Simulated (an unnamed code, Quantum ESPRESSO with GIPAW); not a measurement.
# From a field gradient to a quadrupolar line: 11B in BN

A plane-wave PAW calculation (PBEsol, the unnamed code) gives this electric field gradient, in 10²¹ V/m² and Cartesian axes, at one B site of BN (atom 2; BN3; site symmetry mm2):

```
     -1.4235        0.0018        0.0000
      0.0018       -1.4206        0.0000
      0.0000        0.0000        2.8441
```

11B has spin 3/2, Q = 0.04059 barn and |γ|/2π = 13.6630 MHz/T. The cell is the Fmm2 form of a database entry, atoms relaxed, static and at 0 K. 

**Task.** Find C_Q, η_Q and ν_Q, and the shift and width of the central transition under fast MAS at 11.7 T and 14.1 T.

1. The tensor is symmetric and traceless. Its eigenvalues, ordered by size, are V_xx = -1.4197, V_yy = -1.4244 and V_zz = 2.8441.

2. η_Q = (V_xx − V_yy)/V_zz = 0.002.

3. C_Q = eQV_zz/h. One unit of 10²¹ V/m² with one barn gives 24.18 MHz, so C_Q = 24.18 × 0.04059 × 2.8441 = 2.791 MHz. A spectrum shows its size, not its sign.

4. ν_Q = 3C_Q/[2I(2I−1)] = 1.396 MHz in size, and P_Q = |C_Q|√(1 + η²/3) = 2.791 MHz.

5. The resonances lie at ν0 = 159.86 and 192.65 MHz, so ν_Q/ν0 is 0.009 at most and second order holds. The centre of gravity moves by δ_Q = −(3/40)(P_Q/ν0)² F × 10⁶ ppm, with F = [I(I+1) − 3/4]/[I²(2I−1)²] = 0.3333: -7.62 ppm at 11.7 T and -5.25 ppm at 14.1 T.

6. Summing the second-order term over orientations gives a full width of 16.3 ppm (2.6 kHz) and 11.3 ppm (2.2 kHz). In ppm both fall as 1/B²: (11.7/14.1)² = 0.689. The spinning rate must pass the static width for this shape to show cleanly.

Cost of the run (unnamed code, SCF and fields at the nuclei, PBEsol, BN, 2 atoms, k-mesh 11×11×11, cutoff 420 eV): 3.1 s of wall time on 4 threads of Arm Neoverse V1, shared host.

[Banner, clock, file and message-heading lines were taken out of the pw.x and gipaw.x logs.]

[Logs are printed without paths, hosts, clocks, repeated set-up lines and the standing remarks that a program may print on its own settings, such as how far it seeks lower states.]

[Hosts, paths, dates, database ids (printed as entryN), source tags and the programs' standing remarks are cut or masked in the printed files.]

[This study's Quantum ESPRESSO runs used a patched development version (8.0dev).]
